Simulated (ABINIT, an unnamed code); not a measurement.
# GaS (P6_3/mmc): zone-centre phonons, part 2 of 3

Aim: the zone-centre modes of GaS (P6_3/mmc).

ABINIT 10.8.3; DFT LDA, scalar-relativistic, plane waves, HGH norm-conserving pseudopotentials.

So far. Step 2 (Relaxation): The volume changes by -3.2 % from the cell with which this run began. Step 3 (Self-consistent run for the response): The cell stands at -0.48 GPa: the relaxation ran with a smoothed and higher cutoff and on another k mesh. The relaxed cell has a = 3.493, c = 15.123 Å (conventional setting).

**5. Linear response at Γ**

The derivative of the wavefunctions by k comes first, since the response to a field is built on it; then the field and the displacements that symmetry doesn't supply are solved at q = 0.

It reads the wavefunctions written in step 3.

dfpt_gamma.abi reads:

```
ndtset 2

# common to the responses
getwfk_filepath "gso_WFK"
kptopt 2
nqpt 1
qpt 0.0 0.0 0.0
asr 0
chneut 0

# d/dk
rfelfd1 2
rfdir1 1 1 1
iscf1 -3
tolwfr1 1.0d-20

# displacements, field
rfphon2 1
rfatpol2 1 8
rfdir2 1 1 1
rfelfd2 3
getddk2 1
tolvrs2 1.0d-10
prtwf2 0

# basis, mesh and filling
ecut 24.0
ixc 7
ngkpt 6 6 2
nshiftk 1
shiftk 0.0 0.0 0.5
istwfk *1
occopt 1
nband 18
nstep 100
diemac 9.0
prtebands 0
prtgsr 0
useylm 1

# cell and atoms
acell 6.600164251 6.600164251 28.57903014
rprim 
    1.0 0.0 0.0
    -0.5 0.8660254038 0.0
    0.0 0.0 1.0
ntypat 2
znucl 31 16
natom 8
typat 1 1 1 1 2 2 2 2
xred 
    1/3 2/3 0.1719467813
    2/3 1/3 0.6719467813
    1/3 2/3 0.3280532187
    2/3 1/3 0.8280532187
    1/3 2/3 0.6022301180
    2/3 1/3 0.1022301180
    1/3 2/3 0.8977698820
    2/3 1/3 0.3977698820
pp_dirpath "./pseudo"
pseudos "Ga.hgh, S.hgh"
```

Started as:

```sh
$ OMP_NUM_THREADS=1 mpirun -n 4 abinit dfpt_gamma.abi > dfpt_gamma.log
```

Numbers of over 12 decimals in the logs are rounded to 6 here.

dfpt_gamma.abo, the main output file:

```text
[banners, grids, parts of the stress and lines that vanish by symmetry left out]
- input  file    -> dfpt_gamma.abi
- output file    -> dfpt_gamma.abo
- root for input  files -> dfpt_gammai
[...]
DATASET    1 : space group P6_3/m m c (#194); Bravais hP (primitive hexag.)
[...]
nfft =      115200          nkpt =          36
[...]
DATASET    2 : space group P6_3/m m c (#194); Bravais hP (primitive hexag.)
[...]
nfft =      115200          nkpt =          36
[...]
== DATASET  1 ==================================================================
[...]
cutoff_energies: {ecut:  24.0, pawecutdg:  -1.0, }
[...]
Exchange-correlation functional for the present dataset will be:
  LDA: Perdew-Wang 92 LSD fit to Ceperley-Alder data - ixc=7
[...]
- 16.00000   6.00000     10605                znucl, zion, pspdat
[...]
Perturbation : derivative vs k along direction   1
[...]
-ETOT  1  -43.031943880866     -4.303E+01 1.950E-01 0.000E+00
 ETOT  2  -43.111807380100     -7.986E-02 9.055E-04 0.000E+00
 ETOT  3  -43.112103836320     -2.965E-04 5.321E-06 0.000E+00
 ETOT  4  -43.112105502344     -1.666E-06 4.721E-08 0.000E+00
 ETOT  5  -43.112105514356     -1.201E-08 5.189E-10 0.000E+00
[...]
At SCF step   11   max residual=  9.92E-21 < tolwfr=  1.00E-20 =>converged.
[...]
Perturbation : derivative vs k along direction   2
[...]
-ETOT  1  -43.033936424838     -4.303E+01 2.460E-01 0.000E+00
[...]
At SCF step   11   max residual=  9.92E-21 < tolwfr=  1.00E-20 =>converged.
[...]
Perturbation : derivative vs k along direction   3
[...]
-ETOT  1  -1.690222     -1.690E+00 7.231E-03 0.000E+00
[...]
At SCF step   13   max residual=  9.96E-21 < tolwfr=  1.00E-20 =>converged.
[...]
1        1       3.0828548828   -0.0000000000
     1        2      -1.0679322579   -0.0000000000
     1        3       0.0000000000    0.0000000000
     2        1      -1.0679322579   -0.0000000000
     2        2       1.8497129297    0.0000000000
     2        3       0.0000000000    0.0000000000
     3        1       0.0000000000    0.0000000000
     3        2       0.0000000000    0.0000000000
     3        3       1.6767663550    0.0000000000
[...]
== DATASET  2 ==================================================================
[...]
cutoff_energies: {ecut:  24.0, pawecutdg:  -1.0, }
[...]
Exchange-correlation functional for the present dataset will be:
  LDA: Perdew-Wang 92 LSD fit to Ceperley-Alder data - ixc=7
[...]
Perturbation : displacement of atom   1   along direction   1
[...]
-ETOT  1   4.736042     -2.782E+01 2.059E-02 3.123E+03
[...]
At SCF step   11       vres2   =  2.06E-11 < tolvrs=  1.00E-10 =>converged.
[...]
Perturbation : displacement of atom   1   along direction   3
[...]
-ETOT  1   6669.6778156657      5.662E+03 6.409E+00 1.678E+08
[...]
At SCF step   18       vres2   =  6.20E-11 < tolvrs=  1.00E-10 =>converged.
[...]
Perturbation : displacement of atom   5   along direction   1
[...]
-ETOT  1   76.578063514269     -1.974E+02 4.667E-01 1.096E+05
[...]
At SCF step   11       vres2   =  3.07E-11 < tolvrs=  1.00E-10 =>converged.
[...]
Perturbation : displacement of atom   5   along direction   3
[...]
-ETOT  1   33285.010962837      2.685E+04 2.509E+01 7.228E+08
[...]
At SCF step   19       vres2   =  1.39E-11 < tolvrs=  1.00E-10 =>converged.
[...]
Perturbation : homogeneous electric field along direction   1
[...]
-ETOT  1  -615.79835354976     -6.158E+02 7.523E+00 6.300E+04
[...]
At SCF step   13       vres2   =  5.11E-12 < tolvrs=  1.00E-10 =>converged.
[...]
Perturbation : homogeneous electric field along direction   3
[...]
-ETOT  1  -6.260735     -6.261E+00 5.358E-01 7.791E+04
[...]
ETOT 10  -18.336566752261     -5.610E-12 3.830E-13 1.136E-09
 ETOT 11  -18.336566752261      1.386E-13 1.444E-15 5.201E-12
 At SCF step   11       vres2   =  5.20E-12 < tolvrs=  1.00E-10 =>converged.
[...]
Dielectric tensor, in cartesian coordinates,
[...]
1   10   1   10         7.3599465212        -0.0000000000
   1   10   2   10        -0.0000000000        -0.0000000000
   1   10   3   10        -0.0000000000        -0.0000000000
   2   10   1   10        -0.0000000000        -0.0000000000
   2   10   2   10         7.3599465214        -0.0000000000
   2   10   3   10        -0.0000000000        -0.0000000000
   3   10   1   10        -0.0000000000        -0.0000000000
   3   10   2   10        -0.0000000000        -0.0000000000
   3   10   3   10         5.4215599770        -0.0000000000
  Effective charges, in cartesian coordinates,
[...]
1    1   1   10         2.1371724846         0.0000000000
   2    1   1   10         0.0000000000         0.0000000000
   3    1   1   10         0.0000000000         0.0000000000
   1    2   1   10         2.1371724846         0.0000000000
   2    2   1   10         0.0000000000         0.0000000000
[...]
Effective charges, in cartesian coordinates,
[...]
2   10   1    8         0.0000000000         0.0000000000
   3   10   1    8         0.0000000000         0.0000000000
   1   10   2    8        -0.0000000000         0.0000000000
   2   10   2    8        -2.2886161346         0.0000000000
   3   10   2    8         0.0000000000         0.0000000000
   1   10   3    8         0.0000000000         0.0000000000
   2   10   3    8         0.0000000000         0.0000000000
   3   10   3    8        -0.9688970544         0.0000000000
  Phonon wavevector (reduced coordinates) :  0.00000  0.00000  0.00000
 Phonon energies in Hartree :
[...]
Phonon frequencies in cm-1    :
-  2.684865E+00  2.684866E+00  3.109793E+00  2.262419E+01  2.262419E+01
-  4.280574E+01  7.471636E+01  7.471636E+01  7.707217E+01  7.707217E+01
-  1.822102E+02  1.885202E+02  2.931262E+02  2.931262E+02  2.937543E+02
-  2.937543E+02  2.974308E+02  2.974308E+02  2.980916E+02  2.980916E+02
-  3.286261E+02  3.451291E+02  3.702964E+02  3.712097E+02
  Phonon at Gamma, with non-analyticity in the
[...]
Phonon energies in Hartree :
[...]
Phonon frequencies in cm-1    :
-  2.684865E+00  3.109793E+00  5.773128E+00  2.262419E+01  2.262419E+01
-  4.280574E+01  7.471636E+01  7.471636E+01  7.707217E+01  7.707217E+01
-  1.822102E+02  1.885202E+02  2.931262E+02  2.931262E+02  2.937543E+02
-  2.937543E+02  2.974308E+02  2.980916E+02  2.980916E+02  3.286261E+02
-  3.451291E+02  3.560133E+02  3.702964E+02  3.712097E+02
  Phonon at Gamma, with non-analyticity in the
[...]
Phonon energies in Hartree :
[...]
Phonon frequencies in cm-1    :
-  2.684866E+00  3.109793E+00  5.773128E+00  2.262419E+01  2.262419E+01
-  4.280574E+01  7.471636E+01  7.471636E+01  7.707217E+01  7.707217E+01
-  1.822102E+02  1.885202E+02  2.931262E+02  2.931262E+02  2.937543E+02
-  2.937543E+02  2.974308E+02  2.980916E+02  2.980916E+02  3.286261E+02
-  3.451291E+02  3.560133E+02  3.702964E+02  3.712097E+02
  Phonon at Gamma, with non-analyticity in the
[...]
Phonon energies in Hartree :
[...]
Phonon frequencies in cm-1    :
-  2.684865E+00  2.684866E+00  3.109794E+00  2.262419E+01  2.262419E+01
-  4.280574E+01  7.471636E+01  7.471636E+01  7.707217E+01  7.707217E+01
-  1.822102E+02  1.885202E+02  2.931262E+02  2.931262E+02  2.937543E+02
-  2.937543E+02  2.974308E+02  2.974308E+02  2.980916E+02  2.980916E+02
-  3.430823E+02  3.451291E+02  3.702964E+02  3.712097E+02
[...]
fcart2     0.0000000000E+00  0.0000000000E+00  0.0000000000E+00
           strten2     0.0000000000E+00  0.0000000000E+00  0.0000000000E+00
================================================================================
```

Numbers from this step:

| Quantity | Value |
| --- | --- |
| miss of the charge sum rule | 0.6058 e |
| largest acoustic frequency at the zone centre before the sum rule | 3.11 cm⁻¹ |
| highest optical zone-centre mode (no LO-TO term) | 371.2 cm⁻¹ |
| lowest optical zone-centre mode | 22.62 cm⁻¹ |
| mean high-frequency dielectric constant | 6.714 |
| largest Born charge in size (third of the trace) | 1.849 e |

Born charge (rows field, columns displacement), before the sum rule (e), principal values of the symmetric part by kind of site:

```
atom  atoms with these values    low  middle   high   mean
 Ga1                        4   0.97    2.14   2.14   1.75
  S5                        4  -2.29   -2.29  -0.97  -1.85
```

In full for Ga1:

```
2.14 0.00 0.00
0.00 2.14 0.00
0.00 0.00 0.97
```

High-frequency dielectric tensor:

```
7.36 0.00 0.00
0.00 7.36 0.00
0.00 0.00 5.42
```

The acoustic modes at Γ come out as far as 3.1 cm⁻¹ from zero, where they should vanish, a small numerical error; the Born charges miss their sum rule by 0.61 e, too much: mesh or cutoff is short for the field response.

**6. Zone-centre analysis**

anaddb reads the merged derivatives, imposes the acoustic sum rule and charge neutrality, and adds the LO-TO term along chosen directions.

anaddb.abi reads:

```
ddb_filepath "gamma_DDB"
output_file "anaddb.abo"
outdata_prefix "anaddb"
asr 1
chneut 1
enunit 2
eivec 1
nph1l 1
qph1l 0.0 0.0 0.0 1.0
dieflag 1
nph2l 3
qph2l 
    1.0 0.0 0.0 0.0
    0.0 0.0 1.0 0.0
    1.0 1.0 1.0 0.0
```

mrgddb.in reads:

```
gamma_DDB
merged
2
dfpt_gammao_DS2_DDB
gso_DDB
```

Started as:

```sh
$ mrgddb < mrgddb.in > mrgddb.log
$ OMP_NUM_THREADS=1 anaddb anaddb.abi > anaddb.log
```

anaddb.abo, the main output file:

```text
[banners, grids, parts of the stress and lines that vanish by symmetry left out]
-outvars_anaddb: echo values of input variables ----------------------

 Flags :
[...]
Dielectric Tensor and Effective Charges
[...]
Effective charge tensors after
[...]
Phonon wavevector (reduced coordinates) :  0.00000  0.00000  0.00000
 Phonon energies in Hartree :
[...]
Phonon energies in meV     :
-  0.000000E+00  0.000000E+00  0.000000E+00  2.785571E+00  2.785571E+00
-  5.293835E+00  9.258062E+00  9.258062E+00  9.550420E+00  9.550420E+00
-  2.258549E+01  2.336817E+01  3.633958E+01  3.633958E+01  3.641743E+01
-  3.641743E+01  3.687344E+01  3.687344E+01  3.695535E+01  3.695535E+01
-  4.074040E+01  4.278663E+01  4.590850E+01  4.602166E+01
 Phonon frequencies in cm-1    :
-  0.000000E+00  0.000000E+00  0.000000E+00  2.246715E+01  2.246715E+01
-  4.269766E+01  7.467131E+01  7.467131E+01  7.702934E+01  7.702934E+01
-  1.821643E+02  1.884770E+02  2.930985E+02  2.930985E+02  2.937264E+02
-  2.937264E+02  2.974043E+02  2.974043E+02  2.980650E+02  2.980650E+02
-  3.285935E+02  3.450974E+02  3.702770E+02  3.711897E+02
 Phonon frequencies in Thz     :
-  0.000000E+00  0.000000E+00  0.000000E+00  6.735481E-01  6.735481E-01
-  1.280043E+00  2.238589E+00  2.238589E+00  2.309281E+00  2.309281E+00
-  5.461147E+00  5.650398E+00  8.786871E+00  8.786871E+00  8.805696E+00
-  8.805696E+00  8.915958E+00  8.915958E+00  8.935764E+00  8.935764E+00
-  9.850984E+00  1.034576E+01  1.110063E+01  1.112799E+01
 Phonon energies in Kelvin  :
-  0.000000E+00  0.000000E+00  0.000000E+00  3.232521E+01  3.232521E+01
-  6.143240E+01  1.074353E+02  1.074353E+02  1.108280E+02  1.108280E+02
-  2.620937E+02  2.711763E+02  4.217033E+02  4.217033E+02  4.226067E+02
-  4.226067E+02  4.278985E+02  4.278985E+02  4.288490E+02  4.288490E+02
-  4.727727E+02  4.965182E+02  5.327460E+02  5.340592E+02
[...]
-  1  0.00000000E+00  0.00000000E+00  1.16075224E-03
-     0.00000000E+00  0.00000000E+00  0.00000000E+00
-  2  0.00000000E+00  0.00000000E+00  1.16075224E-03
-     0.00000000E+00  0.00000000E+00  0.00000000E+00
-  3  0.00000000E+00  0.00000000E+00  1.16075224E-03
-     0.00000000E+00  0.00000000E+00  0.00000000E+00
-  4  0.00000000E+00  0.00000000E+00  1.16075224E-03
-     0.00000000E+00  0.00000000E+00  0.00000000E+00
-  5  0.00000000E+00  0.00000000E+00  1.16075224E-03
-     0.00000000E+00  0.00000000E+00  0.00000000E+00
-  6  0.00000000E+00  0.00000000E+00  1.16075224E-03
-     0.00000000E+00  0.00000000E+00  0.00000000E+00
-  7  0.00000000E+00  0.00000000E+00  1.16075224E-03
-     0.00000000E+00  0.00000000E+00  0.00000000E+00
-  8  0.00000000E+00  0.00000000E+00  1.16075224E-03
-     0.00000000E+00  0.00000000E+00  0.00000000E+00
[...]
-  1  0.00000000E+00 -1.16075224E-03  0.00000000E+00
-     0.00000000E+00  0.00000000E+00  0.00000000E+00
-  2  0.00000000E+00 -1.16075224E-03  0.00000000E+00
-     0.00000000E+00  0.00000000E+00  0.00000000E+00
[...]
-     0.00000000E+00  0.00000000E+00  0.00000000E+00
[...]
-     0.00000000E+00  0.00000000E+00  0.00000000E+00
[...]
-     0.00000000E+00  0.00000000E+00  0.00000000E+00
[...]
-     0.00000000E+00  0.00000000E+00  0.00000000E+00
[...]
-  7  0.00000000E+00  1.74417419E-03  0.00000000E+00
-     0.00000000E+00  0.00000000E+00  0.00000000E+00
-  8  0.00000000E+00  1.74417419E-03  0.00000000E+00
-     0.00000000E+00  0.00000000E+00  0.00000000E+00
[...]
-  1  7.53590532E-04  0.00000000E+00  0.00000000E+00
-     0.00000000E+00  0.00000000E+00  0.00000000E+00
-  2  7.53590532E-04  0.00000000E+00  0.00000000E+00
-     0.00000000E+00  0.00000000E+00  0.00000000E+00
-  3 -7.53590532E-04  0.00000000E+00  0.00000000E+00
-     0.00000000E+00  0.00000000E+00  0.00000000E+00
-  4 -7.53590532E-04  0.00000000E+00  0.00000000E+00
-     0.00000000E+00  0.00000000E+00  0.00000000E+00
[...]
-     1          0.000000     0.000000    -0.000000     0.000000
-     2          0.000000    -0.000000    -0.000000     0.000000
-     3          0.000000     0.000000     0.000000     0.000000
-     4         -0.000000     0.000000    -0.000000     0.000000
[...]
-   1     Real    0.0000E+00  0.0000E+00  0.0000E+00  0.0000E+00  0.0000E+00  0.0000E+00  0.0000E+00
[...]
-   2     Real    0.0000E+00  0.0000E+00  0.0000E+00  0.0000E+00  0.0000E+00  0.0000E+00  0.0000E+00
[...]
-   3     Real    0.0000E+00  0.0000E+00  0.0000E+00  0.0000E+00  0.0000E+00  0.0000E+00  0.0000E+00
[...]
-   4     Real    0.0000E+00  0.0000E+00  0.0000E+00  0.0000E+00  0.0000E+00  0.0000E+00  0.0000E+00
[...]
-  19     Real    0.0000E+00  0.0000E+00  0.0000E+00  0.0000E+00  0.0000E+00  0.0000E+00  0.0000E+00
[...]
-  20     Real    0.0000E+00  0.0000E+00  0.0000E+00  0.0000E+00  0.0000E+00  0.0000E+00  0.0000E+00
[...]
Phonon at Gamma, with non-analyticity in the
[...]
Phonon energies in Hartree :
[...]
Phonon energies in meV     :
[...]
Phonon frequencies in cm-1    :
[...]
Phonon frequencies in Thz     :
[...]
Phonon energies in Kelvin  :
[...]
Phonon at Gamma, with non-analyticity in the
[...]
Phonon energies in Hartree :
[...]
Phonon energies in meV     :
[...]
Phonon frequencies in cm-1    :
[...]
Phonon frequencies in Thz     :
[...]
Phonon energies in Kelvin  :
[...]
Phonon at Gamma, with non-analyticity in the
[...]
Phonon energies in Hartree :
[...]
Phonon energies in meV     :
[...]
Phonon frequencies in cm-1    :
[...]
Phonon frequencies in Thz     :
[...]
Phonon energies in Kelvin  :
[...]
-  2.620937E+02  2.711763E+02  4.217033E+02  4.217033E+02  4.226067E+02
-  4.226067E+02  4.278985E+02  4.288490E+02  4.288490E+02  4.647278E+02
[...]
-  7  1.71847123E-03  0.00000000E+00  0.00000000E+00
-     0.00000000E+00  0.00000000E+00  0.00000000E+00
-  8 -1.71847123E-03  0.00000000E+00  0.00000000E+00
-     0.00000000E+00  0.00000000E+00  0.00000000E+00
[...]
Direction                     Dielectric constant
[...]
0.00000   0.00000   1.00000      5.90909003
   1.00000   1.00000   1.00000      8.94649888
-
```

This step gave:

* lowest optical zone-centre mode: 22.47 cm⁻¹
* mean static dielectric constant: 8.947
* highest mode moved by the LO-TO term: 354.6 cm⁻¹

No LO-TO term; unit eigenvectors of the mass-weighted matrix, from anaddb's displacements. Modes at Γ, with each element's share of the kinetic energy:

```
mode  frequency (cm⁻¹)  Ga %  S %
   1               0.0    69   31
   2               0.0    69   31
   3               0.0    69   31
   4              22.5    69   31
   5              22.5    69   31
   6              42.7    70   30
   7              74.7    71   29
   8              74.7    71   29
   9              77.0    71   29
  10              77.0    71   29
  11             182.2    46   54
  12             188.5    48   52
  13             293.1    29   71
  14             293.1    29   71
  15             293.7    29   71
  16             293.7    29   71
  17             297.4    31   69
  18             297.4    31   69
  19             298.1    31   69
  20             298.1    31   69
  21             328.6    31   69
  22             345.1    30   70
  23             370.3    54   46
  24             371.2    52   48
```

Displacements in mode 5 (22.5 cm⁻¹), the largest set to 1:
```
Ga1  1.00  0.00  0.00
Ga2 -1.00  0.00  0.00
Ga3  1.00  0.00  0.00
Ga4 -1.00  0.00  0.00
S5  -0.99  0.00  0.00
S6   0.99  0.00  0.00
S7  -0.99  0.00  0.00
S8   0.99  0.00  0.00
```

Displacements in mode 12 (188.5 cm⁻¹), the largest set to 1:
```
Ga1  0.00  0.00  0.65
Ga2  0.00  0.00  0.65
Ga3  0.00  0.00 -0.65
Ga4  0.00  0.00 -0.65
S5   0.00  0.00  1.00
S6   0.00  0.00  1.00
S7   0.00  0.00 -1.00
S8   0.00  0.00 -1.00
```

Static dielectric tensor (ions relaxed, fixed cell):

```
10.47  0.00  0.00
 0.00 10.47  0.00
 0.00  0.00  5.91
```

Before neutrality was imposed the Born charges missed it by 0.61 e, so ε₀, the LO modes and the intensities above are not converged in mesh or cutoff.

[end of part 2 of 3]

[Host names and launcher messages were left out of these logs when they were recorded.]

[Logs are printed without paths, hosts, clocks, repeated set-up lines and the standing remarks that a program may print on its own settings, such as how far it seeks lower states.]

[Hosts, paths, dates, database ids (printed as entryN), source tags and the programs' standing remarks are cut or masked in the printed files.]
